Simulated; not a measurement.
# Zn_i (6-fold void) (−1) in a 72-atom cell of ZnO (P6_3mc)

Aim: the structure, spin and electronic states of Zn_i (6-fold void) in ZnO (P6_3mc) with charge −1. The model is a cell of 72 host atoms with 1 Zn put in.

Program: an electronic-structure code. Level of theory: plane-wave PAW DFT, r2SCAN and PBEsol; relaxation and single points of a defect supercell at fixed charge in a uniform background. Results are calculated unless marked as measured.

### Step 1. The structure

The cell holds 73 atoms: 37 Zn and 36 O. Its edges and angles: a = 9.705 Å, b = 9.705 Å, c = 10.424 Å, α = 90.0°, β = 90.0°, γ = 120.0°. It derives from ZnO (space group P6_3mc). Nearest the centre at fractional (0.719, 0.772, 0.345): Zn73 at 0.00 Å, Zn70 at 1.89 Å, O68 at 1.89 Å, O67 at 1.90 Å, O43 at 1.90 Å, Zn65 at 1.90 Å, Zn41 at 1.90 Å, Zn62 at 2.92 Å. The cell carries charge −1.

Coordinates:

```xyz
73
Lattice="9.7047 0.0000 0.0000 -4.8523 8.4045 0.0000 0.0000 0.0000 10.4244" Properties=species:S:1:pos:R:3 pbc="T T T"
Zn    1.6174    0.9338    2.6083
Zn    0.0000    1.8677    0.0022
O     1.6174    0.9338    4.5862
O     0.0000    1.8677    1.9801
Zn    1.6174    0.9338    7.8205
Zn    0.0000    1.8677    5.2144
O     1.6174    0.9338    9.7984
O     0.0000    1.8677    7.1923
Zn    0.0000    3.7353    2.6083
Zn   -1.6174    4.6692    0.0022
O     0.0000    3.7353    4.5862
O    -1.6174    4.6692    1.9801
Zn    0.0000    3.7353    7.8205
Zn   -1.6174    4.6692    5.2144
O     0.0000    3.7353    9.7984
O    -1.6174    4.6692    7.1923
Zn   -1.6174    6.5368    2.6083
Zn   -3.2349    7.4707    0.0022
O    -1.6174    6.5368    4.5862
O    -3.2349    7.4707    1.9801
Zn   -1.6174    6.5368    7.8205
Zn   -3.2349    7.4707    5.2144
O    -1.6174    6.5368    9.7984
O    -3.2349    7.4707    7.1923
Zn    4.8523    0.9338    2.6083
Zn    3.2349    1.8677    0.0022
O     4.8523    0.9338    4.5862
O     3.2349    1.8677    1.9801
Zn    4.8523    0.9338    7.8205
Zn    3.2349    1.8677    5.2144
O     4.8523    0.9338    9.7984
O     3.2349    1.8677    7.1923
Zn    3.2349    3.7353    2.6083
Zn    1.6174    4.6692    0.0022
O     3.2349    3.7353    4.5862
O     1.6174    4.6692    1.9801
Zn    3.2349    3.7353    7.8205
Zn    1.6174    4.6692    5.2144
O     3.2349    3.7353    9.7984
O     1.6174    4.6692    7.1923
Zn    1.6174    6.5368    2.6083
Zn    0.0000    7.4707    0.0022
O     1.6174    6.5368    4.5862
O     0.0000    7.4707    1.9801
Zn    1.6174    6.5368    7.8205
Zn    0.0000    7.4707    5.2144
O     1.6174    6.5368    9.7984
O     0.0000    7.4707    7.1923
Zn    8.0872    0.9338    2.6083
Zn    6.4698    1.8677    0.0022
O     8.0872    0.9338    4.5862
O     6.4698    1.8677    1.9801
Zn    8.0872    0.9338    7.8205
Zn    6.4698    1.8677    5.2144
O     8.0872    0.9338    9.7984
O     6.4698    1.8677    7.1923
Zn    6.4698    3.7353    2.6083
Zn    4.8523    4.6692    0.0022
O     6.4698    3.7353    4.5862
O     4.8523    4.6692    1.9801
Zn    6.4698    3.7353    7.8205
Zn    4.8523    4.6692    5.2144
O     6.4698    3.7353    9.7984
O     4.8523    4.6692    7.1923
Zn    4.8523    6.5368    2.6083
Zn    3.2349    7.4707    0.0022
O     4.8523    6.5368    4.5862
O     3.2349    7.4707    1.9801
Zn    4.8523    6.5368    7.8205
Zn    3.2349    7.4707    5.2144
O     4.8523    6.5368    9.7984
O     3.2349    7.4707    7.1923
Zn    3.2349    6.4841    3.5972
```

Screening for the image-charge correction: ε∞ = (5.30, 5.30, 5.34), ε0 = (10.07, 10.07, 10.93), from a response run on this crystal (DFPT, PBEsol) at that run's own cell.

The cell's shortest repeat is 9.7 Å.

The run is spin-polarised, with the moment locked to 1 μB.

### Step 2. Relaxing the atoms, r2SCAN

Random displacements of about 0.05 Å break the site symmetry at the start, so that the relaxation can reach a distorted minimum if there is one. Forces are taken at one point at (¼, ¼, ¼). The cell holds 1 electron more than the neutral one, with a uniform background that keeps it neutral on the whole. The electron count is odd, so at least one spin is unpaired; this run locks the moment at 1 μB.

File qm1_M1.relax/input.yaml:

```yaml
crystal:
  lattice:
    - [3.23489549, 0.0, 0.0]
    - [-1.61744775, 2.80150168, 0.0]
    - [0.0, 0.0, 5.2122085]
  atoms:
    - { symbol: Zn, position: [0.66666667, 0.33333333, 0.50041752] }
    - { symbol: Zn, position: [0.33333333, 0.66666667, 0.00041752] }
    - { symbol: O, position: [0.66666667, 0.33333333, 0.87989248] }
    - { symbol: O, position: [0.33333333, 0.66666667, 0.37989248] }
  supercell: [3, 3, 2]
  defects:
    - { interstitial: { symbol: Zn, position: [0.719085, 0.771503, 0.345078] } }
total_charge: -1
basis:
  ecutwfc: 500
  xc_grid: 2
hamiltonian:
  xc: r2scan
  pseudopotentials: { kind: paw, paw: { folder: soft_1 } }
kpoints:
  mp_grid: { grid: [1, 1, 1], shift: [0.25, 0.25, 0.25] }
magnetization:
  spin_polarized: true
  initial_magnetization: 1
  spin_locking: { lock_magnetization: hard }
scf:
  occupations: { method: fixed }
  max_iter: 80
output:
  forces: true
  charged_corrections: { epsilon: [5.3, 5.3, 5.34], static_epsilon: [10.07, 10.07, 10.93] }
relax:
  f_tol: 0.02
  max_steps: 80
  random_displacement: { amplitude: 0.05, seed: 875 }
checkpoint:
  write: "../qm1_M1.relax.run"
  compress: false
  write_wavefunctions: true
  write_every: 100000
```

Command:

```console
> dft run input.yaml --threads 4 --pin off --max-ram 15073MiB --backend cpu --events-out ev --progress --plain --runs-dir out
```

Numbers of over 12 decimals in the logs are rounded to 6 here.

Output:

```text
[... repeated set-up lines and file paths are left out, and long positions are rounded to six places ...]
Warning: This run holds its total moment fixed (magnetization.spin_locking.lock_magnetization: hard) and mixes its density by anderson or broyden (scf.mixing.algorithm, typed or taken by auto). [...]
Engine: dft, aarch64-unknown-linux-gnu
Pseudopotentials: kind: paw
Pseudopotential: Zn, paw, valence charge 12, recommended cutoff 500 eV (meta_gga), soft_1/Zn.paw
Pseudopotential: O, paw, valence charge 6, recommended cutoff 500 eV (meta_gga), soft_1/O.paw
Functional definition: r2SCAN
  parameter k0 = 0.174
  parameter k1 = 0.065
  parameter a1 = 4.9479
  exchange = r2scan_x(k0 = k0, k1 = k1, a1 = a1)
  correlation = r2scan_c
Crystal: 73 atoms, lattice volume = 850.248 Å³
Basis set: ecut = 500 eV, 21561 PW (Γ), exchange–correlation on 144×144×160 points (8 copies of the dense FFT grid, shifted against one another)
Bands: 404, of which v1, the nominal top of the filled ones, is band 331 counted from 1 (330 counted from 0)
Symmetry: 1 space group operations
k-points: 1
Non-local potential: Zn, projectors of the file, l = 0: 2, l = 1: 2, l = 2: 3, l = 3: 1
Non-local potential: O, projectors of the file, l = 0: 2, l = 1: 2, l = 2: 1
PAW form: soft (Blöchl's): semilocal exchange-correlation on the pseudo side does not see the compensation charge
PAW frozen core: Zn, regenerated for the run's functional (the file was generated under x = pbe(κ = 0.804, μ = 0.219515), c = pbe(β = 0.066725))
PAW frozen core: O, regenerated for the run's functional (the file was generated under x = pbe(κ = 0.804, μ = 0.219515), c = pbe(β = 0.066725))
PAW one-centre angular grid: Zn, 590 points (default); XC on 160 Gauss nodes
PAW one-centre angular grid: O, 302 points (default); XC on 160 Gauss nodes
Initial density: superposition of atomic densities (chi_scale 0.1, normalization cell, long waves kept (reshape's long-wave potential 0.39 eV rms))
Starting moments: Σ|m| = 1 μB on 73 of 73 sites
Initial wavefunctions: pseudopotential atomic-orbital guess
Functional: x = r2scan, c = r2scan; τ floored in thin density (d = 2e-4 eV/Å³)
SCF iter   1: F=—  HF=-143538.551619 eV  |F-HF|=—  |Δ(HF+E_count)|=         —  Δρ=5.95e-2 (↑5.72e-2 ↓5.95e-2)  dr2=6.47e1  dr2_τ=4.05e-1  dr2_m=1.76e-2  M=1.000 μB ∫|m|=1.002 μB  β_m=1.20  ethr=3.10e-3  ⟨swp⟩=5.0  Hψ=3390  notcnv=0  defer=140
preconditioner: auto → Resta (q_TF=auto, 2.616 Å⁻¹)  ε∞=5.8  [insulator: Δε(μ)=0.601 eV  Ē_g=14.905 eV  n_scr=242 (ndim 8)  ℏωp=32.7 eV  f_vac=0.000  ε∞_Penn≈5.8]
spin=Collinear: Resta preconditioning applied to the charge; magnetization (m = ρ↑ − ρ↓) channel mixes plain (no charge-response kernel on spin).
SCF iter   2: F=—  HF=-143525.730225 eV  |F-HF|=—  |Δ(HF+E_count)|=    1.28e1  Δρ=3.09e-2 (↑3.09e-2 ↓3.07e-2)  dr2=2.10e1  dr2_τ=8.36e-2  dr2_m=7.45e-4  M=1.000 μB ∫|m|=1.046 μB  β_m=1.20  ethr=3.10e-3  ⟨swp⟩=2.0  Hψ=1482  notcnv=0  defer=138  κ⁻¹=1.0e0(r=1)
SCF iter   3: F=—  HF=-143523.705274 eV  |F-HF|=—  |Δ(HF+E_count)|=    2.02e0  Δρ=8.55e-3 (↑8.45e-3 ↓8.55e-3)  dr2=2.56e0  dr2_τ=1.36e-2  dr2_m=1.49e-3  M=1.000 μB ∫|m|=1.088 μB  β_m=1.20  ethr=3.10e-3  ⟨swp⟩=2.0  Hψ=1255  notcnv=0  defer=142  κ⁻¹=1.8e-2(r=2)
SCF iter   4: F=—  HF=-143523.291697 eV  |F-HF|=—  |Δ(HF+E_count)|=   4.14e-1  Δρ=4.12e-3 (↑3.88e-3 ↓4.12e-3)  dr2=3.89e-1  dr2_τ=5.29e-3  dr2_m=2.15e-3  M=1.000 μB ∫|m|=1.086 μB  β_m=1.20  ethr=3.88e-4  ⟨swp⟩=2.0  Hψ=1371  notcnv=0  defer=143  κ⁻¹=7.9e-3(r=3)
SCF iter   5: F=—  HF=-143523.549363 eV  |F-HF|=—  |Δ(HF+E_count)|=   2.58e-1  Δρ=3.37e-3 (↑3.37e-3 ↓3.21e-3)  dr2=1.64e-1  dr2_τ=1.36e-3  dr2_m=1.78e-4  M=1.000 μB ∫|m|=1.092 μB  β_m=1.20  ethr=5.89e-5  ⟨swp⟩=3.0  Hψ=1267  notcnv=0  defer=143  κ⁻¹=8.3e-4(r=4)
SCF iter   6: F=—  HF=-143523.651845 eV  |F-HF|=—  |Δ(HF+E_count)|=   1.02e-1  Δρ=1.27e-3 (↑9.60e-4 ↓1.27e-3)  dr2=2.54e-2  dr2_τ=2.17e-4  dr2_m=5.73e-4  M=1.000 μB ∫|m|=1.091 μB  β_m=1.20  ethr=2.48e-5  ⟨swp⟩=3.0  Hψ=1305  notcnv=0  defer=143  κ⁻¹=3.2e-4(r=5)
SCF iter   7: F=—  HF=-143523.640647 eV  |F-HF|=—  |Δ(HF+E_count)|=   1.12e-2  Δρ=5.07e-4 (↑5.07e-4 ↓4.74e-4)  dr2=4.96e-3  dr2_τ=4.39e-5  dr2_m=3.48e-5  M=1.000 μB ∫|m|=1.092 μB  β_m=1.20  ethr=3.84e-6  ⟨swp⟩=2.0  Hψ=1367  notcnv=0  defer=143  κ⁻¹=8.3e-5(r=6)
SCF iter   8: F=—  HF=-143523.641267 eV  |F-HF|=—  |Δ(HF+E_count)|=   6.20e-4  Δρ=2.92e-4 (↑2.92e-4 ↓2.88e-4)  dr2=1.05e-3  dr2_τ=1.31e-5  dr2_m=2.40e-6  M=1.000 μB ∫|m|=1.092 μB  β_m=1.20  ethr=7.50e-7  ⟨swp⟩=2.0  Hψ=1368  notcnv=0  defer=143  κ⁻¹=1.1e-5(r=7)
SCF iter   9: F=—  HF=-143523.646220 eV  |F-HF|=—  |Δ(HF+E_count)|=   4.95e-3  Δρ=2.38e-4 (↑2.38e-4 ↓2.32e-4)  dr2=7.41e-4  dr2_τ=3.28e-6  dr2_m=6.77e-7  M=1.000 μB ∫|m|=1.092 μB  β_m=1.20  ethr=1.59e-7  ⟨swp⟩=3.0  Hψ=1349  notcnv=0  defer=143  κ⁻¹=3.3e-6(r=8)
SCF iter  10: F=—  HF=-143523.646835 eV  |F-HF|=—  |Δ(HF+E_count)|=   6.15e-4  Δρ=1.15e-4 (↑1.13e-4 ↓1.15e-4)  dr2=2.16e-4  dr2_τ=1.07e-6  dr2_m=5.28e-8  M=1.000 μB ∫|m|=1.092 μB  β_m=1.20  ethr=1.12e-7  ⟨swp⟩=2.0  Hψ=1261  notcnv=0  defer=143  κ⁻¹=6.3e-7(r=8)
SCF iter  11: F=—  HF=-143523.646799 eV  |F-HF|=—  |Δ(HF+E_count)|=   3.64e-5  Δρ=4.73e-5 (↑4.73e-5 ↓4.19e-5)  dr2=3.99e-5  dr2_τ=4.08e-7  dr2_m=3.28e-7  M=1.000 μB ∫|m|=1.092 μB  β_m=1.20  ethr=3.26e-8  ⟨swp⟩=2.5  Hψ=1248  notcnv=0  defer=143  κ⁻¹=3.9e-6(r=8)
SCF iter  12: F=—  HF=-143523.646794 eV  |F-HF|=—  |Δ(HF+E_count)|=   4.55e-6  Δρ=2.36e-5 (↑2.36e-5 ↓2.12e-5)  dr2=6.37e-6  dr2_τ=6.54e-8  dr2_m=6.31e-8  M=1.000 μB ∫|m|=1.092 μB  β_m=1.20  ethr=1.51e-9  ⟨swp⟩=4.0  Hψ=2727  notcnv=0  κ⁻¹=6.9e-6(r=8)
SCF iter  13: F=-143523.646797 eV  HF=-143523.646796 eV  |F-HF|=7.24e-7  |Δ(HF+E_count)|=   2.26e-6  Δρ=8.41e-6 (↑7.68e-6 ↓8.41e-6)  dr2=1.19e-6  dr2_τ=1.49e-8  dr2_m=1.93e-8  M=1.000 μB ∫|m|=1.092 μB  ethr=9.64e-10  ⟨swp⟩=3.0  Hψ=2101  notcnv=0
SCF 1 converged in 13 iterations: F = -143523.646797 eV  dr2 = 1.19e-6
  greatest PAW one-centre occupation: 0.988 electrons in one spin orbital (limit 2), on the Zn atom at site 69 (counted from 0), in its partial waves of l = 2
relax step   1: F+E_penalty+E_count = -143523.64679711 eV  Δ(F+E_penalty+E_count) = +0.000e0 eV  max|allowed force component| = 8.161e0 eV/Å  Δτ_max = 0.0000 Å  (13 SCF iters, dr2 threshold 1.00e-5 eV, accepted)
[... the SCF cycles and remarks between the steps are left out from here to the last step ...]
relax step   2: F+E_penalty+E_count = -143527.55537929 eV  Δ(F+E_penalty+E_count) = -3.909e0 eV  max|allowed force component| = 3.294e0 eV/Å  Δτ_max = 0.1675 Å  (8 SCF iters, dr2 threshold 1.00e-4 eV, accepted)
[...]
SCF iter   4: F=—  HF=-143529.924740 eV  |F-HF|=—  |Δ(HF+E_count)|=   4.35e-5  Δρ=2.51e-5 (↑2.51e-5 ↓2.49e-5)  dr2=1.41e-5  dr2_τ=1.72e-7  dr2_m=4.61e-7  M=1.000 μB ∫|m|=1.074 μB  β_m=1.20  ethr=8.03e-8  ⟨swp⟩=2.0  Hψ=1261  notcnv=0  defer=142  κ⁻¹=1.9e-3(r=3)
SCF iter   5: F=—  HF=-143529.925447 eV  |F-HF|=—  |Δ(HF+E_count)|=   7.08e-4  Δρ=1.60e-5 (↑1.54e-5 ↓1.60e-5)  dr2=7.35e-6  dr2_τ=6.13e-8  dr2_m=4.34e-8  M=1.000 μB ∫|m|=1.074 μB  β_m=1.20  ethr=2.14e-9  ⟨swp⟩=2.0  Hψ=1263  notcnv=0  defer=136  κ⁻¹=4.4e-4(r=4)
SCF iter   6: F=—  HF=-143529.925451 eV  |F-HF|=—  |Δ(HF+E_count)|=   3.63e-6  Δρ=8.97e-6 (↑8.97e-6 ↓8.71e-6)  dr2=2.89e-6  dr2_τ=2.13e-8  dr2_m=1.48e-8  M=1.000 μB ∫|m|=1.074 μB  β_m=1.20  ethr=1.11e-9  ⟨swp⟩=2.0  Hψ=1262  notcnv=0  defer=136  κ⁻¹=9.3e-5(r=5)
SCF iter   7: F=—  HF=-143529.925452 eV  |F-HF|=—  |Δ(HF+E_count)|=   9.19e-7  Δρ=2.91e-6 (↑2.74e-6 ↓2.91e-6)  dr2=3.21e-7  dr2_τ=2.57e-9  dr2_m=3.29e-9  M=1.000 μB ∫|m|=1.074 μB  β_m=1.20  ethr=4.38e-10  ⟨swp⟩=2.0  Hψ=1314  notcnv=0  defer=136  κ⁻¹=2.7e-5(r=6)
SCF iter   8: F=—  HF=-143529.925452 eV  |F-HF|=—  |Δ(HF+E_count)|=   2.56e-8  Δρ=1.87e-6 (↑1.87e-6 ↓1.82e-6)  dr2=8.39e-8  dr2_τ=5.20e-10  dr2_m=2.23e-10  M=1.000 μB ∫|m|=1.074 μB  β_m=1.20  ethr=1.51e-11  ⟨swp⟩=4.0  Hψ=2141  notcnv=0  κ⁻¹=4.1e-6(r=7)
SCF iter   9: F=-143529.925452 eV  HF=-143529.925452 eV  |F-HF|=2.46e-8  |Δ(HF+E_count)|=   1.11e-7  Δρ=9.92e-7 (↑9.67e-7 ↓9.92e-7)  dr2=2.43e-8  dr2_τ=1.61e-10  dr2_m=1.09e-10  M=1.000 μB ∫|m|=1.074 μB  ethr=1.27e-11  ⟨swp⟩=4.0  Hψ=2071  notcnv=0
SCF 13 converged in 9 iterations: F = -143529.925452 eV  dr2 = 2.43e-8
relax step  13: F+E_penalty+E_count = -143529.92545207 eV  Δ(F+E_penalty+E_count) = -1.136e-3 eV  max|allowed force component| = 9.920e-3 eV/Å  Δτ_max = 0.0073 Å  (9 SCF iters, accepted)
NSCF: frozen V_eff on 1 k-points
the band table was solved once a step of the walk had ended and its energy, with any forces and stress, was formed, with the checks that follow a solve (3117 applications of the Hamiltonian). They found nothing against the state; [...]
iter 1 solved again at ethr=3.66e-12 eV; its pass at ethr=3.10e-3 eV (dr2=2.42e-8 eV) is discarded
SCF iter   1: F=—  HF=-143529.925452 eV  |F-HF|=—  |Δ(HF+E_count)|=         —  Δρ=9.91e-7 (↑9.66e-7 ↓9.91e-7)  dr2=2.42e-8  dr2_τ=1.61e-10  dr2_m=1.09e-10  M=1.000 μB ∫|m|=1.074 μB  β_m=1.20  ethr=3.66e-12  ⟨swp⟩=3.0  Hψ=3021  notcnv=0
SCF iter   2: F=-143529.925452 eV  HF=-143529.925452 eV  |F-HF|=1.26e-8  |Δ(HF+E_count)|=   1.50e-8  Δρ=7.27e-7 (↑7.27e-7 ↓7.27e-7)  dr2=1.53e-8  dr2_τ=8.41e-11  dr2_m=5.35e-12  M=1.000 μB ∫|m|=1.074 μB  ethr=3.66e-12  ⟨swp⟩=3.0  Hψ=1479  notcnv=0
SCF 14 converged in 2 iterations: F = -143529.925452 eV  dr2 = 1.53e-8
NSCF: frozen V_eff on 1 k-points
the band table was solved once a step of the walk had ended and its energy, with any forces and stress, was formed, with the checks that follow a solve (2276 applications of the Hamiltonian). They found nothing against the state; [...]
SCF converged after 2 iterations
Stability not checked: this state was not tested for a lower state beside it, because the mixer in use, unlike msr1, does not test its closes by its own steps (another_mixer; see scf.mixing.algorithm and scf.lower_state_search)
Magnetization: 1.0000 μB (331.0000 up, 330.0000 down)
Absolute magnetization: 1.0891 μB (∫|ρ↑−ρ↓|, with the PAW one-centre terms)
Spin contamination: 0.0007 ħ² per cell (⟨S²⟩ above its minimum at these occupations)
Per-site moments (μB) at R_I (Å): [(0.00216848, 0.807133), (0.00241501, 0.807843), (0.00796361, 0.808000), [... 70 left out ...]
Free energy (F): -143529.925452 eV
Harris-Foulkes:  -143529.925452 eV  (|F-HF|=1.26e-8)
Internal energy: -143529.925452 eV  (E = F + TS)
E sigma→0 (E₀):  -143529.925452 eV
Fermi energy:    9.890461 (↑ 9.890461, ↓ 8.896467) eV
--- Per-component energies (eV) ---
  E_band       = 1032.495986
  E_kinetic    = 11524.136728
  E_local      = -81584.565055  (includes V_loc(G=0)·N_el)
  E_nonlocal   = 32639.314088
  E_hartree    = 30794.131733
  E_xc         = -5132.746510
  E_vxc        = -5562.661469  (∫ρ·V_xc dr)
  E_paw        = -76920.606054  (= ΣΔE_a)
  E_vpaw       = -17898.903737  (= ΣTr[D̂ρ^β])
  E_aug_tail   = 0.011675  (compensation charges beyond the density's cutoff)
  E_vtau       = 326.898860  (kinetic-family band-sum trace: ∫τ·v_τ [+ j·A + Jᵃ·Aᵃ] dr)
  E_ewald      = -54841.695353
  E_core_change = -7.906705  (= ΣΔE_core)
  E_smearing   = -0.000000  (= −TS)
  E_closure    = 0.000000  (closes the sum)
  E_deformation_potential = -14.405299  (in the stress; not in F)
  Σ components = -143529.925452   (vs F -143529.925452, Δ=0.00e0)
--- Forces (eV/Å), atoms counted from 1 ---
  atom   1  Zn    -0.00300078     0.00370207     0.00158914
  atom   2  Zn     0.00211031    -0.00169175     0.00080891
  [... 35 atoms left out ...]
  atom  38  Zn     0.00327402     0.00358164     0.00107817
  [... 2 atoms left out ...]
  atom  41  Zn     0.00849018    -0.00496507    -0.00031094
  [... 1 atom left out ...]
  atom  43  O      0.00336087    -0.00532537     0.00168154
  [... 16 atoms left out ...]
  atom  60  O     -0.00480415     0.00245519    -0.00051300
  [... 1 atom left out ...]
  atom  62  Zn    -0.00124820    -0.00141272    -0.00443506
  [... 2 atoms left out ...]
  atom  65  Zn    -0.00469609    -0.00121096    -0.00176098
  [... 1 atom left out ...]
  atom  67  O     -0.00362525    -0.00993359    -0.00089652
  atom  68  O     -0.00126956    -0.00670340     0.00373787
  [... 1 atom left out ...]
  atom  70  Zn    -0.00147902    -0.00256749     0.00420997
  [... 2 atoms left out ...]
  atom  73  Zn     0.00017925     0.00259601     0.00054774
  max |Σ_I F_I| component: 1.95e-2 eV/Å
--- Charged-cell corrections in eV (Makov–Payne, q = -1.000 e, ε = [10.070, 10.070, 10.930]) ---
  F (periodic)     = -143529.925452  (uncorrected; the corrections below are reported, never added to it)
  E_corr1          = +0.209311  (monopole, q²α_M/2ε̄L, of the cell on which ε is isotropic)
  F Makov-Payne    = -143529.716141  (F + E_corr1; no measured alignment; for a localised charge, not one spread in a band: unchecked)
  no potential alignment in this run, which stands beside a crystal: run the host's input off dft write-host-input, and read the two finished runs by dft place-levels (neither reads a slab, a wire or a sheet, whose cell leaves a vacuum)
--- Band table (eV) ---
  k-point 0 ↑: bands = ["-11.9637", "-11.8514", "-11.8062", "-11.7434", [... 396 left out ...] "17.9454", "18.0127", "18.0438", "18.0924"]
  k-point 0 ↓: bands = ["-11.9400", "-11.8272", "-11.7841", "-11.7221", [... 396 left out ...] "17.9770", "18.0399", "18.0766", "18.1215"]
--- Relaxed structure (13 steps of the walk, 11 accepted, 0 SCFs on fresh bases) ---
  F+E_penalty+E_count = -143529.92545207 eV   max|allowed force component| = 9.920e-3 eV/Å
  atoms:
    - { symbol: Zn, position: [0.223184, 0.111897, 0.249066] }
    - { symbol: Zn, position: [0.112513, 0.222652, 0.005862] }
    [... 35 atoms left out ...]
    - { symbol: Zn, position: [0.418413, 0.529587, 0.531154] }
    [... 2 atoms left out ...]
    - { symbol: Zn, position: [0.559594, 0.775558, 0.198862] }
    [... 1 atom left out ...]
    - { symbol: O, position: [0.561906, 0.771770, 0.522941] }
    [... 16 atoms left out ...]
    - { symbol: O, position: [0.780575, 0.554518, 0.189563] }
    [... 1 atom left out ...]
    - { symbol: Zn, position: [0.783400, 0.552202, 0.504614] }
    [... 2 atoms left out ...]
    - { symbol: Zn, position: [0.887090, 0.782207, 0.241171] }
    [... 1 atom left out ...]
    - { symbol: O, position: [0.884947, 0.778950, 0.444514] }
    - { symbol: O, position: [0.795360, 0.903951, 0.162057] }
    [... 1 atom left out ...]
    - { symbol: Zn, position: [0.804733, 0.915706, 0.530914] }
    [... 2 atoms left out ...]
    - { symbol: Zn, position: [0.637742, 0.696714, 0.379163] }
```

It took 15 min on 4 threads of Arm Neoverse V2, shared host; peak memory 5.1 GiB; 61 min of CPU time.

Step by step:

```csv
step,energy less that of the first step (eV),largest force component (eV/Å)
1,0.0000,8.1612
2,-3.9086,3.2945
3,-5.4434,1.3438
4,-5.8170,0.5356
5,-5.9789,0.2352
6,-6.0936,0.1645
7,-6.1455,0.2849
8,-6.2551,0.1810
9,-6.2165,0.6853
10,-6.2728,0.1314
11,-6.2775,0.0792
12,-6.2763,0.0955
13,-6.2787,0.0099
```

Relaxation steps 9, 12 were tried and not accepted.

The atoms that moved most (Å, from the sites as typed, ahead of the random displacement, the mean shift of all atoms taken out):

```csv
atom,dx,dy,dz,length
O43,0.086,-0.045,0.859,0.864
Zn73,-0.431,-0.623,0.349,0.834
Zn41,0.045,-0.013,-0.541,0.543
Zn70,0.127,0.231,0.314,0.410
Zn38,-0.131,-0.213,0.316,0.403
O68,0.093,0.132,-0.297,0.338
O36,-0.056,-0.130,-0.288,0.321
O72,0.090,0.080,0.257,0.284
```

The largest force component ends at 0.0099 eV/Å, within the tolerance of 0.02 eV/Å. The energy fell by 6.28 eV, counted from the randomly displaced start.

Neighbours of Zn73 at the end:

```csv
atom,distance (Å)
O43,1.963
O35,2.219
O67,2.223
Zn41,2.296
Zn70,2.490
Zn38,2.494
Zn33,2.569
Zn65,2.570
```

(Continued in part 2 of 2.)

[Logs are printed without paths, hosts, clocks, repeated set-up lines and the standing remarks that a program may print on its own settings, such as how far it seeks lower states.]

[Hosts, paths, dates, database ids (printed as entryN), source tags and the programs' standing remarks are cut or masked in the printed files.]

[A defect's name tells the site on which it was built; relaxed atoms can leave that site.]

[For some hosts the program warned that the k-mesh of the response run may be too coarse for force constants and the static dielectric constant; such warnings are not shown here.]
